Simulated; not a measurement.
# Charge state −2 of V_C in SiC (F-43m)

Aim: the structure, spin and electronic states of V_C in SiC (F-43m) with charge −2. The model is a cell of 96 host atoms with 1 C taken out.

Program: an electronic-structure code. Level of theory: plane-wave PAW DFT, r2SCAN; relaxation and single points of a defect supercell at fixed charge in a uniform background. Results are calculated unless marked as measured.

### Step 1. The structure

The cell holds 95 atoms: 48 Si and 47 C. Cell: a = 9.242 Å, b = 12.322 Å, c = 12.322 Å, α = 60.0°, β = 60.0°, γ = 60.0°. It derives from SiC (space group F-43m). Nearest the centre at fractional (0.417, 0.562, 0.562): Si84 at 1.89 Å, Si54 at 1.89 Å, Si60 at 1.89 Å, Si53 at 1.89 Å, C77 at 3.08 Å, C85 at 3.08 Å, C48 at 3.08 Å, C46 at 3.08 Å. The cell carries charge −2.

The host's dielectric constants go in as inputs: 7.06 for the electrons alone, 10.43 with the ions, computed on the host (DFPT, PBEsol, on the r2SCAN cell), and a cell off the functional's own equilibrium shifts the ionic part.

The cell's shortest repeat is 9.2 Å.

### Step 2. Geometry, r2SCAN

Each atom starts 0.05 Å or so off its site in a random direction: a symmetric start keeps its symmetry, and would miss off-centre moves and Jahn–Teller distortions. Forces are taken at one point at (¼, ¼, ¼). The cell holds 2 electrons more than the neutral one, with a uniform background that keeps it neutral on the whole.

qm2.relax/input.yaml reads:

```yaml
crystal:
  lattice:
    - [0.0, 2.17829624, 2.17829624]
    - [2.17829624, 0.0, 2.17829624]
    - [2.17829624, 2.17829624, 0.0]
  atoms:
    - { symbol: Si, position: [0.0, 0.0, 0.0] }
    - { symbol: C, position: [0.25, 0.25, 0.25] }
  supercell: [3, 4, 4]
  defects: [{ vacancy: 53 }]
total_charge: -2
basis:
  ecutwfc: 500
  xc_grid: 2
hamiltonian:
  xc: r2scan
  pseudopotentials: { kind: paw, paw: { folder: soft_1 } }
kpoints:
  mp_grid: { grid: [1, 1, 1], shift: [0.25, 0.25, 0.25] }
scf:
  occupations: { method: fixed }
  max_iter: 100
output:
  forces: true
  charged_corrections: { epsilon: 7.06, static_epsilon: 10.43 }
relax:
  f_tol: 0.02
  max_steps: 80
  random_displacement: { amplitude: 0.05, seed: 7930 }
checkpoint:
  write: "../qm2.relax.run"
  compress: false
  write_wavefunctions: true
  write_every: 100000
```

Run with:

```console
dft run input.yaml --threads 4 --pin off --max-ram 15073MiB --backend cpu --events-out ev --progress --plain --runs-dir out
```

Numbers of over 12 decimals in the logs are rounded to 6 here.

The program printed:

```text
[... repeated set-up lines and file paths are left out, and long positions are rounded to six places ...]
Engine: dft, aarch64-unknown-linux-gnu
Pseudopotentials: kind: paw
Pseudopotential: Si, paw, valence charge 4, recommended cutoff 500 eV (meta_gga), soft_1/Si.paw
Pseudopotential: C, paw, valence charge 4, recommended cutoff 500 eV (meta_gga), soft_1/C.paw
Functional definition: r2SCAN
  parameter k0 = 0.174
  parameter k1 = 0.065
  parameter a1 = 4.9479
  exchange = r2scan_x(k0 = k0, k1 = k1, a1 = a1)
  correlation = r2scan_c
Crystal: 95 atoms, lattice volume = 992.252 Å³
Basis set: ecut = 500 eV, 25191 PW (Γ), exchange–correlation on 144×180×180 points (8 copies of the dense FFT grid, shifted against one another)
Bands: 286, of which v1, the nominal top of the filled ones, is band 191 counted from 1 (190 counted from 0)
Symmetry: 1 space group operations
k-points: 1
Non-local potential: Si, projectors of the file, l = 0: 2, l = 1: 2, l = 2: 1
Non-local potential: C, projectors of the file, l = 0: 2, l = 1: 2, l = 2: 1
PAW form: soft (Blöchl's): semilocal exchange-correlation on the pseudo side does not see the compensation charge
PAW frozen core: Si, regenerated for the run's functional (the file was generated under x = pbe(κ = 0.804, μ = 0.219515), c = pbe(β = 0.066725))
PAW frozen core: C, regenerated for the run's functional (the file was generated under x = pbe(κ = 0.804, μ = 0.219515), c = pbe(β = 0.066725))
PAW one-centre angular grid: Si, 302 points (default); XC on 160 Gauss nodes
PAW one-centre angular grid: C, 302 points (default); XC on 219 of its mesh's 2255 points in the sphere
Initial density: superposition of atomic densities (chi_scale 0.1, normalization cell, long waves kept (reshape's long-wave potential 0.10 eV rms))
Initial wavefunctions: pseudopotential atomic-orbital guess
Functional: x = r2scan, c = r2scan; τ floored in thin density (d = 2e-4 eV/Å³)
SCF iter   1: F=—  HF=-42548.841848 eV  |F-HF|=—  |Δ(HF+E_count)|=         —  Δρ=1.29e-1  dr2=2.03e2  dr2_τ=2.41e1  ethr=3.10e-3  ⟨swp⟩=5.0  Hψ=984  notcnv=0  defer=93
preconditioner: auto → Resta (q_TF=auto, 2.327 Å⁻¹)  ε∞=3.9  [insulator: Δε(μ)=0.146 eV  Ē_g=13.494 eV  n_scr=206 (ndim 8)  ℏωp=23.0 eV  f_vac=0.000  ε∞_Penn≈3.9]
SCF iter   2: F=—  HF=-42499.120186 eV  |F-HF|=—  |Δ(HF+E_count)|=    4.97e1  Δρ=4.79e-2  dr2=2.11e1  dr2_τ=2.28e0  ethr=3.10e-3  ⟨swp⟩=4.0  Hψ=666  notcnv=0  defer=93
SCF iter   3: F=—  HF=-42500.216979 eV  |F-HF|=—  |Δ(HF+E_count)|=    1.10e0  Δρ=1.85e-2  dr2=2.39e0  dr2_τ=7.35e-2  ethr=3.10e-3  ⟨swp⟩=3.0  Hψ=448  notcnv=0  defer=93
SCF iter   4: F=—  HF=-42500.889251 eV  |F-HF|=—  |Δ(HF+E_count)|=   6.72e-1  Δρ=6.20e-3  dr2=1.90e0  dr2_τ=1.81e-2  ethr=6.25e-4  ⟨swp⟩=3.0  Hψ=299  notcnv=0  defer=93
SCF iter   5: F=—  HF=-42500.645795 eV  |F-HF|=—  |Δ(HF+E_count)|=   2.43e-1  Δρ=1.94e-3  dr2=9.28e-2  dr2_τ=1.24e-3  ethr=4.99e-4  ⟨swp⟩=3.0  Hψ=299  notcnv=0  defer=93
SCF iter   6: F=—  HF=-42500.653524 eV  |F-HF|=—  |Δ(HF+E_count)|=   7.73e-3  Δρ=2.17e-3  dr2=1.53e-1  dr2_τ=1.28e-3  ethr=2.43e-5  ⟨swp⟩=3.0  Hψ=320  notcnv=0  defer=93
SCF iter   7: F=—  HF=-42500.642737 eV  |F-HF|=—  |Δ(HF+E_count)|=   1.08e-2  Δρ=6.88e-4  dr2=1.59e-2  dr2_τ=1.18e-4  ethr=2.43e-5  ⟨swp⟩=3.0  Hψ=201  notcnv=0  defer=93
SCF iter   8: F=—  HF=-42500.641491 eV  |F-HF|=—  |Δ(HF+E_count)|=   1.25e-3  Δρ=1.67e-4  dr2=5.55e-4  dr2_τ=1.96e-5  ethr=4.17e-6  ⟨swp⟩=4.0  Hψ=343  notcnv=0  defer=93
SCF iter   9: F=—  HF=-42500.640688 eV  |F-HF|=—  |Δ(HF+E_count)|=   8.03e-4  Δρ=5.49e-5  dr2=4.58e-5  dr2_τ=1.51e-6  ethr=1.45e-7  ⟨swp⟩=3.0  Hψ=443  notcnv=0  defer=93
SCF iter  10: F=-42500.640687 eV  HF=-42500.640689 eV  |F-HF|=1.75e-6  |Δ(HF+E_count)|=   7.58e-7  Δρ=1.50e-5  dr2=3.77e-6  dr2_τ=1.61e-7  ethr=2.62e-9  ⟨swp⟩=5.0  Hψ=849  notcnv=0
SCF 1 converged in 10 iterations: F = -42500.640687 eV  dr2 = 3.77e-6
  greatest PAW one-centre occupation: 0.668 electrons in one spin orbital (limit 2), on the C atom at site 37 (counted from 0), in its partial waves of l = 0
relax step   1: F+E_penalty+E_count = -42500.64068695 eV  Δ(F+E_penalty+E_count) = +0.000e0 eV  max|allowed force component| = 2.272e0 eV/Å  Δτ_max = 0.0000 Å  (10 SCF iters, dr2 threshold 1.00e-5 eV, accepted)
[... the SCF cycles and remarks between the steps are left out from here to the last step ...]
relax step   2: F+E_penalty+E_count = -42503.11673433 eV  Δ(F+E_penalty+E_count) = -2.476e0 eV  max|allowed force component| = 1.530e0 eV/Å  Δτ_max = 0.0966 Å  (6 SCF iters, dr2 threshold 1.00e-4 eV, accepted)
relax step   3: F+E_penalty+E_count = -42504.20735475 eV  Δ(F+E_penalty+E_count) = -1.091e0 eV  max|allowed force component| = 4.991e-1 eV/Å  Δτ_max = 0.1503 Å  (6 SCF iters, dr2 threshold 1.00e-4 eV, accepted)
relax step   4: F+E_penalty+E_count = -42504.35131067 eV  Δ(F+E_penalty+E_count) = -1.440e-1 eV  max|allowed force component| = 2.296e-1 eV/Å  Δτ_max = 0.0547 Å  (5 SCF iters, dr2 threshold 2.65e-5 eV, accepted)
relax step   5: F+E_penalty+E_count = -42504.27430775 eV  Δ(F+E_penalty+E_count) = +7.700e-2 eV  max|allowed force component| = 6.041e-1 eV/Å  Δτ_max = 0.0973 Å  (6 SCF iters, dr2 threshold 5.61e-6 eV, rejected (line search))
relax step   6: F+E_penalty+E_count = -42504.37537302 eV  Δ(F+E_penalty+E_count) = -2.406e-2 eV  max|allowed force component| = 4.648e-2 eV/Å  Δτ_max = 0.0255 Å  (7 SCF iters, accepted)
SCF iter   1: F=—  HF=-42504.376547 eV  |F-HF|=—  |Δ(HF+E_count)|=         —  Δρ=1.97e-4  dr2=3.77e-4  dr2_τ=3.10e-4  ethr=8.67e-7  ⟨swp⟩=5.0  Hψ=552  notcnv=0  defer=93
SCF iter   2: F=—  HF=-42504.376561 eV  |F-HF|=—  |Δ(HF+E_count)|=   1.36e-5  Δρ=1.07e-4  dr2=9.60e-5  dr2_τ=9.91e-7  ethr=9.87e-8  ⟨swp⟩=2.0  Hψ=403  notcnv=0  defer=93
SCF iter   3: F=—  HF=-42504.375806 eV  |F-HF|=—  |Δ(HF+E_count)|=   7.54e-4  Δρ=2.10e-5  dr2=4.23e-6  dr2_τ=2.98e-7  ethr=2.51e-8  ⟨swp⟩=2.0  Hψ=360  notcnv=0  defer=91
SCF iter   4: F=—  HF=-42504.375807 eV  |F-HF|=—  |Δ(HF+E_count)|=   8.52e-7  Δρ=5.82e-6  dr2=3.61e-7  dr2_τ=9.76e-9  ethr=1.11e-9  ⟨swp⟩=2.0  Hψ=315  notcnv=0  defer=91
SCF iter   5: F=-42504.375807 eV  HF=-42504.375807 eV  |F-HF|=3.37e-8  |Δ(HF+E_count)|=   1.18e-7  Δρ=1.54e-6  dr2=5.92e-8  dr2_τ=2.06e-9  ethr=2.62e-11  ⟨swp⟩=5.0  Hψ=996  notcnv=0
SCF 7 converged in 5 iterations: F = -42504.375807 eV  dr2 = 5.92e-8
relax step   7: F+E_penalty+E_count = -42504.37580712 eV  Δ(F+E_penalty+E_count) = -4.341e-4 eV  max|allowed force component| = 1.240e-2 eV/Å  Δτ_max = 0.0047 Å  (5 SCF iters, accepted)
NSCF: frozen V_eff on 1 k-points
the band table was solved once a step of the walk had ended and its energy, with any forces and stress, was formed, with the checks that follow a solve (1559 applications of the Hamiltonian). They found nothing against the state; [...]
iter 1 solved again at ethr=1.56e-11 eV; its pass at ethr=3.10e-3 eV (dr2=5.94e-8 eV) is discarded
SCF iter   1: F=—  HF=-42504.375807 eV  |F-HF|=—  |Δ(HF+E_count)|=         —  Δρ=1.53e-6  dr2=5.92e-8  dr2_τ=2.06e-9  ethr=1.56e-11  ⟨swp⟩=1.0  Hψ=794  notcnv=0
SCF iter   2: F=-42504.375807 eV  HF=-42504.375807 eV  |F-HF|=4.05e-9  |Δ(HF+E_count)|=  5.82e-10  Δρ=7.86e-7  dr2=5.23e-9  dr2_τ=2.65e-10  ethr=1.55e-11  ⟨swp⟩=4.0  Hψ=681  notcnv=0
SCF 8 converged in 2 iterations: F = -42504.375807 eV  dr2 = 5.23e-9
NSCF: frozen V_eff on 1 k-points
the band table was solved once a step of the walk had ended and its energy, with any forces and stress, was formed, with the checks that follow a solve (902 applications of the Hamiltonian). They found nothing against the state; [...]
SCF converged after 2 iterations
Free energy (F): -42504.375807 eV
Harris-Foulkes:  -42504.375807 eV  (|F-HF|=4.05e-9)
Internal energy: -42504.375807 eV  (E = F + TS)
E sigma→0 (E₀):  -42504.375807 eV
Fermi energy:    11.320396 eV
--- Per-component energies (eV) ---
  E_band       = 1205.411028
  E_kinetic    = 6353.733354
  E_local      = -4592.846626  (includes V_loc(G=0)·N_el)
  E_nonlocal   = 2092.779890
  E_hartree    = 1573.349396
  E_xc         = -4837.424041
  E_vxc        = -5613.417157  (∫ρ·V_xc dr)
  E_paw        = -29655.288590  (= ΣΔE_a)
  E_vpaw       = -443.102691  (= ΣTr[D̂ρ^β])
  E_aug_tail   = 0.000701  (compensation charges beyond the density's cutoff)
  E_vtau       = 261.564675  (kinetic-family band-sum trace: ∫τ·v_τ [+ j·A + Jᵃ·Aᵃ] dr)
  E_ewald      = -13433.846730
  E_core_change = -4.833161  (= ΣΔE_core)
  E_smearing   = -0.000000  (= −TS)
  E_closure    = 0.000000  (closes the sum)
  E_deformation_potential = -35.909917  (in the stress; not in F)
  Σ components = -42504.375807   (vs F -42504.375807, Δ=0.00e0)
--- Forces (eV/Å), atoms counted from 1 ---
  atom   1  Si    -0.00143485    -0.00140042     0.00174287
  atom   2  C     -0.00048619    -0.00056568    -0.00121180
  [... 43 atoms left out ...]
  atom  46  C     -0.00031272     0.00162556    -0.00346425
  [... 5 atoms left out ...]
  atom  52  C      0.00006953    -0.00205327     0.00361407
  atom  53  Si     0.00845688    -0.00234303    -0.01251764
  atom  54  Si     0.00407484    -0.00457602    -0.00167311
  [... 4 atoms left out ...]
  atom  59  C     -0.00377084    -0.00306291     0.00382518
  atom  60  Si    -0.00034904     0.00492393     0.00391822
  [... 16 atoms left out ...]
  atom  77  C     -0.00299691    -0.00427079    -0.00188793
  [... 5 atoms left out ...]
  atom  83  C     -0.00223213    -0.00570392    -0.00018895
  atom  84  Si     0.00451584     0.00090761     0.01217564
  atom  85  C     -0.00257153     0.00274312     0.00075777
  [... 10 atoms left out ...]
  max |Σ_I F_I| component: 1.24e-2 eV/Å
--- Charged-cell corrections in eV (Makov–Payne, q = -2.000 e, ε = 10.430) ---
  F (periodic)     = -42504.375807  (uncorrected; the corrections below are reported, never added to it)
  E_corr1          = +0.788711  (monopole, q²α_M/2εL)
  F Makov-Payne    = -42503.587096  (F + E_corr1; no measured alignment; for a localised charge, not one spread in a band: unchecked)
  no potential alignment in this run, which stands beside a crystal: run the host's input off dft write-host-input, and read the two finished runs by dft place-levels (neither reads a slab, a wire or a sheet, whose cell leaves a vacuum)
--- Band table (eV) ---
  k-point 0: bands = ["-6.7944", "-5.9704", "-5.7238", "-5.7018", [... 278 left out ...] "17.8528", "17.8877", "17.9000", "17.9185"]
--- Relaxed structure (7 steps of the walk, 6 accepted, 0 SCFs on fresh bases) ---
  F+E_penalty+E_count = -42504.37580712 eV   max|allowed force component| = 1.240e-2 eV/Å
  atoms:
    - { symbol: Si, position: [-0.000380, 0.000432, -0.000146] }
    - { symbol: C, position: [0.082736, 0.063129, 0.062541] }
    [... 43 atoms left out ...]
    - { symbol: C, position: [0.420036, 0.307475, 0.561065] }
    [... 5 atoms left out ...]
    - { symbol: C, position: [0.420009, 0.561689, 0.306849] }
    - { symbol: Si, position: [0.360547, 0.492179, 0.491514] }
    - { symbol: Si, position: [0.323470, 0.523488, 0.741607] }
    [... 4 atoms left out ...]
    - { symbol: C, position: [0.415153, 0.803521, 0.323608] }
    - { symbol: Si, position: [0.323377, 0.742207, 0.522914] }
    [... 16 atoms left out ...]
    - { symbol: C, position: [0.754339, 0.307252, 0.561254] }
    [... 5 atoms left out ...]
    - { symbol: C, position: [0.754297, 0.561806, 0.306722] }
    - { symbol: Si, position: [0.659966, 0.492394, 0.491891] }
    - { symbol: C, position: [0.742982, 0.561011, 0.560419] }
    [... 10 atoms left out ...]
```

Run time: 2.3 min. Hardware: 4 threads of Arm Neoverse V2, shared host; peak memory 2.5 GiB.

Step by step:

```
step  energy less that of the first step (eV)  largest force component (eV/Å)
   1                                   0.0000                          2.2716
   2                                  -2.4760                          1.5298
   3                                  -3.5667                          0.4991
   4                                  -3.7106                          0.2296
   5                                  -3.6336                          0.6041
   6                                  -3.7347                          0.0465
   7                                  -3.7351                          0.0124
```

Relaxation step 5 was tried and not accepted.

The atoms that moved most (Å, from the sites as typed, ahead of the random displacement, the mean shift of all atoms taken out):

```
atom      dx      dy      dz  length
Si60   0.134   0.139  -0.134   0.235
Si54   0.133  -0.134   0.139   0.234
Si53  -0.140   0.108   0.108   0.208
Si84  -0.135  -0.110  -0.111   0.207
 C48   0.020  -0.089   0.091   0.129
 C59   0.020   0.091  -0.089   0.129
 C85  -0.029  -0.060  -0.060   0.090
 C22  -0.026   0.059   0.059   0.088
```

The largest force component ends at 0.0124 eV/Å, within the tolerance of 0.02 eV/Å. The energy fell by 3.74 eV, counted from the randomly displaced start.

The atoms nearest to the centre after the run:

```
atom  distance (Å)
Si54         1.815
Si60         1.821
Si84         1.847
Si53         1.856
 C48         2.949
 C59         2.957
 C85         2.994
 C22         2.999
```

(Part 1 of 2 ends here.)

[Logs are printed without paths, hosts, clocks, repeated set-up lines and the standing remarks that a program may print on its own settings, such as how far it seeks lower states.]

[Hosts, paths, dates, database ids (printed as entryN), source tags and the programs' standing remarks are cut or masked in the printed files.]

[A defect's name tells the site on which it was built; relaxed atoms can leave that site.]

[For some hosts the program warned that the k-mesh of the response run may be too coarse for force constants and the static dielectric constant; such warnings are not shown here.]
